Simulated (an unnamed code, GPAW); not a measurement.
# Accuracy in the optics of Mn2ZnAsP (model structure)

How far do the settings move the optical read-outs of Mn2ZnAsP (model structure)? The structure is a model built here, which may or may not match a known phase. It was built so: 1 of the 2 As atoms of the cell replaced by P in the P-3m1 structure of Mn2ZnAs2. The cell is first relaxed with the unnamed code.

Method: DFT, LDA, plane-wave PAW (GPAW data sets), scalar-relativistic, RPA, optical limit, in GPAW 26.7.0.

### Step 1. Starting point

Symmetry: P3m1, No. 156, trigonal system. The conventional cell has a = 4.030 Å, b = 4.030 Å, c = 6.461 Å, α = 90.00°, β = 90.00°, γ = 120.00°. As has 4 Mn at 2.49 to 2.57 Å and 3 Zn at 2.77 Å nearest. Nearest to Zn lie 3 P at 2.77 Å and 3 As at 2.77 Å. Mn has 3 As at 2.49 Å and 1 P at 2.57 Å nearest. Nearest to Mn lie 3 P at 2.49 Å and 1 As at 2.57 Å. Nearest to P lie 4 Mn at 2.49 to 2.57 Å and 3 Zn at 2.77 Å. 1 of the 2 As atoms of the cell replaced by P in the P-3m1 structure of Mn2ZnAs2. Farther neighbours are not listed.

### Step 2. Relaxation

The structure was built or cut out here, so it is relaxed before any spectrum is computed.

This step: DFT, LDA, plane-wave PAW, default files, scalar-relativistic, relaxation (unnamed code).

input.yaml

```yaml
crystal:
  lattice:
    - [4.0296125417, 0.0, 0.0]
    - [-2.0148062709, 3.4897468285, 0.0]
    - [0.0, 0.0, 6.46074984]
  atoms:
    - { symbol: As, position: [0.3333333333, 0.6666666667, 0.76793] }
    - { symbol: Zn, position: [0.0, 0.0, 0.0] }
    - { symbol: Mn, position: [0.6666666667, 0.3333333333, 0.63056], spin: 4.0 }
    - { symbol: Mn, position: [0.3333333333, 0.6666666667, 0.36944], spin: 4.0 }
    - { symbol: P, position: [0.6666666667, 0.3333333333, 0.23207] }
magnetization:
  spin_polarized: true
kpoints:
  mp_grid: { grid: [7, 7, 4] }
scf:
  occupations: { method: fermi_dirac, width: 0.05 }
hamiltonian:
  xc: lda
output:
  forces: true
  stress: true
relax:
  f_tol: 0.02
  max_steps: 50
  cell: {}
```

On the command line:

```console
$ dft run input.yaml --threads 1 --pin off --max-ram 4096MiB --backend cpu --events-out ev --progress --plain --runs-dir out
```

Numbers of over 12 decimals in the logs are rounded to 6 here.

Output:

```text
Engine: dft, aarch64-unknown-linux-gnu
Pseudopotentials: kind: paw
Pseudopotential: As, paw, valence charge 15, recommended cutoff 420 eV (normal), As.paw
Pseudopotential: Zn, paw, valence charge 12, recommended cutoff 420 eV (normal), Zn.paw
Pseudopotential: Mn, paw, valence charge 15, recommended cutoff 420 eV (normal), Mn.paw
[...]
- [-1.859389, 3.220556, -8.702527762681553e-17]
    - [3.986548105355006e-17, -1.38098077301848e-16, 5.881889]
  atoms:
    - { symbol: As, position: [0.333333, 0.666667, 0.742502] }
    - { symbol: Zn, position: [2.307995557784073e-18, 9.231982231155391e-18, 0.038898] }
    - { symbol: Mn, position: [0.666667, 0.333333, 0.621018] }
    - { symbol: Mn, position: [0.333333, 0.666667, 0.338391] }
    - { symbol: P, position: [0.666667, 0.333333, 0.259191] }
[key lines of the parts left out:]
SCF converged after 27 iterations
Magnetization: -1.9775 μB (30.0113 up, 31.9887 down)
Free energy (F): -16428.610664 eV
Fermi energy:    13.676599 eV
P = ⅓ Tr σ = 0.0062 GPa (0.062 kbar)
```

Elapsed: 6.9 min, on 1 thread of Arm Neoverse V1, shared host; peak memory 0.53 GiB.

The steps of the relaxation:

```
step  energy less that of the first step (eV)  largest force component (eV/Å)  pressure (GPa)  volume (Å³)
   1                                   0.0000                          1.3781          -12.06        90.85
   2                                  -0.8472                          1.3825           -7.42        79.83
   3                                  -0.9192                          4.5705            1.85        71.75
   4                                  -1.3835                          0.7346           -0.77        71.37
   5                                  -1.4309                          0.4614           -0.07        70.80
   6                                  -1.4800                          0.5920            1.04        70.33
   7                                  -1.5031                          0.1057           -0.83        70.97
   8                                  -1.5049                          0.0397            0.57        70.22
   9                                  -1.5055                          0.0155            0.04        70.46
  10                                  -1.5056                          0.0112            0.03        70.44
 11*                                  -1.5021                          0.0110            0.01        70.44
```

Relaxation steps marked * repeat the geometry before them on a plane-wave basis chosen anew for their cell, so energy and pressure can jump there.

The run keeps the 6 symmetry operations that it works with, so distortions that break them were not tested.

```
conventional cell, symmetrised  before  after   change
                         a (Å)   4.030  3.719   -7.7 %
                         b (Å)   4.030  3.719   -7.7 %
                         c (Å)   6.461  5.882   -9.0 %
              volume (Å³/atom)   18.17  14.09  -22.5 %
```

The atoms that moved most (Å, as changes of fractional coordinates times the final cell):

```
atom     dx     dy      dz  length
 Zn2  0.000  0.000   0.229   0.229
 Mn4  0.000  0.000  -0.183   0.183
  P5  0.000  0.000   0.160   0.160
 As1  0.000  0.000  -0.150   0.150
 Mn3  0.000  0.000  -0.056   0.056
```

Final coordinates:

```
As Zn Mn P
1.0
     3.71878    0.00000    0.00000
    -1.85939    3.22056    0.00000
     0.00000    0.00000    5.88189
As Zn Mn P
1 1 2 1
Direct
  0.33333 0.66667 0.74250
  0.00000 0.00000 0.03890
  0.66667 0.33333 0.62102
  0.33333 0.66667 0.33839
  0.66667 0.33333 0.25919
```

The relaxation ends with a largest force component of 0.011 eV/Å and a pressure of 0.01 GPa.

### Step 3. Ground state

The self-consistent density comes first; it also tells whether there is a gap, which decides the occupations and the need for a Drude term.

This step: DFT, LDA, plane-wave PAW (GPAW data sets), scalar-relativistic, ground state (GPAW 26.7.0).

gs.py

```python
from ase import Atoms
from ase.dft.bandgap import bandgap
from gpaw import GPAW, PW, FermiDirac

atoms = Atoms(['As', 'Zn', 'Mn', 'Mn', 'P'],
              cell=[[3.718777320675, 0.000000000029, 0.000000000000],
                    [-1.859388660362, 3.220555630707, 0.000000000000],
                    [0.000000000000, 0.000000000000, 5.881888514100]],
              scaled_positions=[[0.333333333333, 0.666666666667, 0.742502175900],
                                [0.000000000000, 0.000000000000, 0.038897918100],
                                [0.666666666667, 0.333333333333, 0.621018012700],
                                [0.333333333333, 0.666666666667, 0.338391156700],
                                [0.666666666667, 0.333333333333, 0.259190736500]],
              pbc=[True, True, True])
atoms.set_initial_magnetic_moments([0.0, 0.0, 4.0, 4.0, 0.0])
atoms.calc = GPAW(mode=PW(400), xc='LDA', kpts={'size': (7, 7, 4), 'gamma': True},
                  occupations=FermiDirac(0.05), maxiter=150, txt='gs.txt')
print('energy (eV)', atoms.get_potential_energy())
print('Fermi level (eV)', atoms.calc.get_fermi_level())
print('valence electrons', atoms.calc.get_number_of_electrons())
print('gap (eV)', bandgap(atoms.calc, output=None)[0])
print('direct gap (eV)', bandgap(atoms.calc, direct=True, output=None)[0])
print('moments', atoms.get_magnetic_moments().round(3).tolist())
atoms.calc.write('gs.gpw')
```

On the command line:

```console
$ OMP_NUM_THREADS=1 python gs.py
```

Output:

```text
__  _  _
 | _ |_)|_||  |
 |__||  | ||/\| - 26.7.0

Versions:
  Python: 3.12.14
  ASE:    3.29.0
  Numpy:  2.5.5
  Scipy:  1.18.1
  Libxc:  7.0.0

Input parameters:
  mode=PW(ecut=400.0),
  kpts=MonkhorstPack(size=(7, 7, 4), gamma=True),
  maxiter=150,
  occupations=Occupations(name='fermi-dirac', width=0.05, fixmagmom=False),
  xc=XC(name='LDA')

Diagonalizing LCAO Hamiltonian
Converting LCAO to pw mode

        As
[...]
|         31 |        11.727 |     0.000 |        11.902 |     0.000 |
|        ... |               |           |               |           |
|         39 |        19.900 |     0.000 |        19.108 |     0.000 |

No gap
No difference between direct/indirect transitions

--- standard output ---
energy (eV) -35.148160
Fermi level (eV) 8.405929
valence electrons 52.0
gap (eV) 0.0
direct gap (eV) 0.0
moments [-0.041, -0.011, 1.057, 0.824, -0.035]
[key lines of the parts left out:]
Converged in 19 steps
Free energy:     -35.166711
dipole moment: (-3.865327, -5.986796, -8.420417)  # |e|*Ang
```

This step gave:

- energy: -35.15 eV
- Fermi energy: 8.406 eV
- electrons: 52
- site moments: -0.041, -0.011, 1.057, 0.824, -0.035 μB

There are states at the Fermi level within the smearing, so the occupations stay smeared and the carriers get a Drude term.

### Step 4. Bands for the response

At the fixed density, many empty bands are solved on the mesh of the response, since the spectrum sums over them.

This step: DFT, LDA, plane-wave PAW (GPAW data sets), scalar-relativistic, bands at fixed density (GPAW 26.7.0).

nscf.py

```python
from ase.dft.bandgap import bandgap
from gpaw import GPAW, FermiDirac

calc = GPAW('gs.gpw').fixed_density(kpts={'size': (12, 12, 6), 'gamma': True}, nbands=57, convergence={'bands': 51},
                                    occupations=FermiDirac(0.05), txt='nscf.txt')
print('gap (eV)', bandgap(calc, output=None)[0])
print('direct gap (eV)', bandgap(calc, direct=True, output=None)[0])
print('top band over the Fermi level (eV)', min(calc.get_eigenvalues(kpt=k)[50] for k in range(len(calc.get_ibz_k_points()))) - calc.get_fermi_level())
calc.write('full.gpw', mode='all')
```

On the command line:

```console
$ OMP_NUM_THREADS=1 python nscf.py
```

Output:

```text
Diagonalizing LCAO Hamiltonian
Converting LCAO to pw mode
convergence criteria:
- Maximum integral of absolute [eigenst]ate change: 4e-08 eV^2 / valence electron
maximum number of iterations: 150

SCF iterations
|iter     |      energy | eigst |  dens |  magmom |
|iter:   1||             | +2.31 |       |  +1.8835|
|iter:   2||             | +1.67 |       |  +1.8835|
|iter:   3||             | +0.96 |       |  +1.8835|
[...]
|iter:  12||             | -6.56 |       |  +1.8835|
|iter:  13||             | -7.23 |       |  +1.8835|
|iter:  14||             | -7.68c|       |  +1.8835|
SCF steps: 14
  __  _  _
 | _ |_)|_||  |
 |__||  | ||/\| - 26.7.0

Versions:
  Python: 3.12.14
  ASE:    3.29.0
  Numpy:  2.5.5
  Scipy:  1.18.1
  Libxc:  7.0.0

Input parameters:
  mode=PW(ecut=400.0),
  convergence={'bands': 51},
  gpts=array([18, 18, 28]),
  kpts=MonkhorstPack(size=(12, 12, 6), gamma=True),
  maxiter=150,
  nbands=57,
  occupations=Occupations(name='fermi-dirac', width=0.05, fixmagmom=False),
  parallel={},
  xc=XC(name='LDA')

--- standard output ---
gap (eV) 0.0
direct gap (eV) 0.0
top band over the Fermi level (eV) 17.795177
```

### Step 5. Dielectric function, RPA

Local fields let the induced charge screen the field inside the cell, which as a rule lowers ε, most along directions where the density is uneven.

This step: DFT, LDA, plane-wave PAW (GPAW data sets), scalar-relativistic, RPA, optical limit (GPAW 26.7.0).

df.py

```python
from gpaw.response.df import DielectricFunction

df = DielectricFunction('full.gpw', frequencies={'type': 'nonlinear', 'domega0': 0.03, 'omega2': 8},
                        ecut=50,
                        eta=0.15,
                        nbands=51,
                        rate=0.1,
                        txt='df.txt')
for direction in ['x', 'z']:
    df.get_dielectric_function(xc='RPA', direction=direction, filename=f'df_{direction}.csv')
```

On the command line:

```console
$ OMP_NUM_THREADS=1 python df.py
```

Output:

```text
Using integrator: PointIntegrator
NonLinearFrequencyDescriptor(from 0.000 to 100.485 eV, 541 points)
Nonperiodic BCs:  [False False False]
Using integrator: PointIntegrator
NonLinearFrequencyDescriptor(from 0.000 to 100.485 eV, 541 points)
Nonperiodic BCs:  [False False False]
Using integrator: PointIntegrator

Calculating chi0 body with:
    Ground state adapter containing:
    Number of spins: 2
    Number of kpoints: 864
    Number of irreducible kpoints: 100
    Number of completely occupied states: 23
    Number of partially occupied states: 29

[...]
Integral kind: spectral function wings

Calculating drude chi0 with:
    Number of frequency points:541
    Plasma frequency decay rate: 0.1 eV

    Ground state adapter containing:
    Number of spins: 2
    Number of kpoints: 864
    Number of irreducible kpoints: 100
    Number of completely occupied states: 23
    Number of partially occupied states: 29

Symmetries of q_c:
    Direct symmetries (Uq -> q): 6
    Indirect symmetries (TUq -> q): 6
In total 12 allowed symmetries.

100 groups of equivalent kpoints. 88.425926% reduction.

Integral kind: intraband
Plasma frequency:
[[3.48-0.j 0.  +0.j 0.  +0.j]
 [0.  +0.j 3.48-0.j 0.  +0.j]
 [0.  +0.j 0.  +0.j 1.68-0.j]]
```

The Im ε has structure finer than the step of the table below, so its rows give means over 0.5 eV, whole bins alone (the curve runs from 0.305 to 15.0 eV). Peaks (eV: height): E ∥ z 1.52: 31.5.

Sum at mesh points, not converged in k. Table of Im ε by photon energy; means over each step:

```
photon energy (eV)  E ∥ x  E ∥ z
               1.0   34.1   24.9
               1.5   30.5   29.1
               2.0   23.0   17.8
               2.5   17.1   12.3
               3.0   13.3   12.9
               3.5   10.6   11.1
               4.0   8.88   9.59
               4.5   8.03   8.28
               5.0   7.83   8.09
               5.5   7.93   9.08
               6.0   7.42   8.95
               6.5   5.27   8.06
               7.0   4.12   6.59
               7.5   3.89   5.06
               8.0   4.92   4.96
               8.5   4.51   4.99
               9.0   4.18   4.46
               9.5   3.49   3.19
              10.0   3.07   2.38
              10.5   2.47   2.00
              11.0   2.16   1.69
              11.5   1.88   1.45
              12.0   1.71   1.31
              12.5   1.54   1.33
              13.0   1.43   1.32
              13.5   1.31   1.23
              14.0   1.15   1.07
              14.5   1.04  0.990
```

### Step 6. Local-field cutoff, 20 eV

Local fields come from the short-wavelength part of the response; the cutoff sets how many plane waves describe it.

df.py

```python
from gpaw.response.df import DielectricFunction

df = DielectricFunction('full.gpw', frequencies={'type': 'nonlinear', 'domega0': 0.03, 'omega2': 8},
                        ecut=20,
                        eta=0.15,
                        nbands=51,
                        rate=0.1,
                        txt='df.txt')
for direction in ['z']:
    df.get_dielectric_function(xc='RPA', direction=direction, filename=f'df_{direction}.csv')
```

On the command line:

```console
$ OMP_NUM_THREADS=1 python df.py
```

Output:

```text
Using integrator: PointIntegrator
NonLinearFrequencyDescriptor(from 0.000 to 100.485 eV, 541 points)
Nonperiodic BCs:  [False False False]
Using integrator: PointIntegrator
NonLinearFrequencyDescriptor(from 0.000 to 100.485 eV, 541 points)
Nonperiodic BCs:  [False False False]
Using integrator: PointIntegrator

Calculating chi0 body with:
    Ground state adapter containing:
    Number of spins: 2
    Number of kpoints: 864
    Number of irreducible kpoints: 100
    Number of completely occupied states: 23
    Number of partially occupied states: 29

[...]
Integral kind: spectral function wings

Calculating drude chi0 with:
    Number of frequency points:541
    Plasma frequency decay rate: 0.1 eV

    Ground state adapter containing:
    Number of spins: 2
    Number of kpoints: 864
    Number of irreducible kpoints: 100
    Number of completely occupied states: 23
    Number of partially occupied states: 29

Symmetries of q_c:
    Direct symmetries (Uq -> q): 6
    Indirect symmetries (TUq -> q): 6
In total 12 allowed symmetries.

100 groups of equivalent kpoints. 88.425926% reduction.

Integral kind: intraband
Plasma frequency:
[[3.48-0.j 0.  +0.j 0.  +0.j]
 [0.  +0.j 3.48-0.j 0.  +0.j]
 [0.  +0.j 0.  +0.j 1.68-0.j]]
```

The local-field cutoff is low, so local fields may not be converged.

The Im ε has structure finer than the step of the table below, so its rows give means over 0.5 eV, whole bins alone (the curve runs from 0.305 to 15.0 eV). Peaks (eV: height): base run 1.52: 31.5; local-field cutoff, 20 eV 1.52: 31.8.

The runs together. Table of Im ε by photon energy; means over each step:

```
photon energy (eV)  base run  local-field cutoff, 20 eV
               1.0      24.9                       25.0
               1.5      29.1                       29.3
               2.0      17.8                       17.9
               2.5      12.3                       12.4
               3.0      12.9                       13.0
               3.5      11.1                       11.2
               4.0      9.59                       9.59
               4.5      8.28                       8.28
               5.0      8.09                       8.13
               5.5      9.08                       9.16
               6.0      8.95                       9.01
               6.5      8.06                       8.07
               7.0      6.59                       6.58
               7.5      5.06                       5.07
               8.0      4.96                       4.98
               8.5      4.99                       4.96
               9.0      4.46                       4.39
               9.5      3.19                       3.14
              10.0      2.38                       2.35
              10.5      2.00                       2.01
              11.0      1.69                       1.72
              11.5      1.45                       1.47
              12.0      1.31                       1.33
              12.5      1.33                       1.35
              13.0      1.32                       1.34
              13.5      1.23                       1.23
              14.0      1.07                       1.07
              14.5     0.990                      0.988
```

(Continued in part 2 of 2.)

[Machine, clock and banner lines and Python warnings are left out of the logs.]

[Logs are printed without paths, hosts, clocks, repeated set-up lines and the standing remarks that a program may print on its own settings, such as how far it seeks lower states.]

[Hosts, paths, dates, database ids (printed as entryN), source tags and the programs' standing remarks are cut or masked in the printed files.]
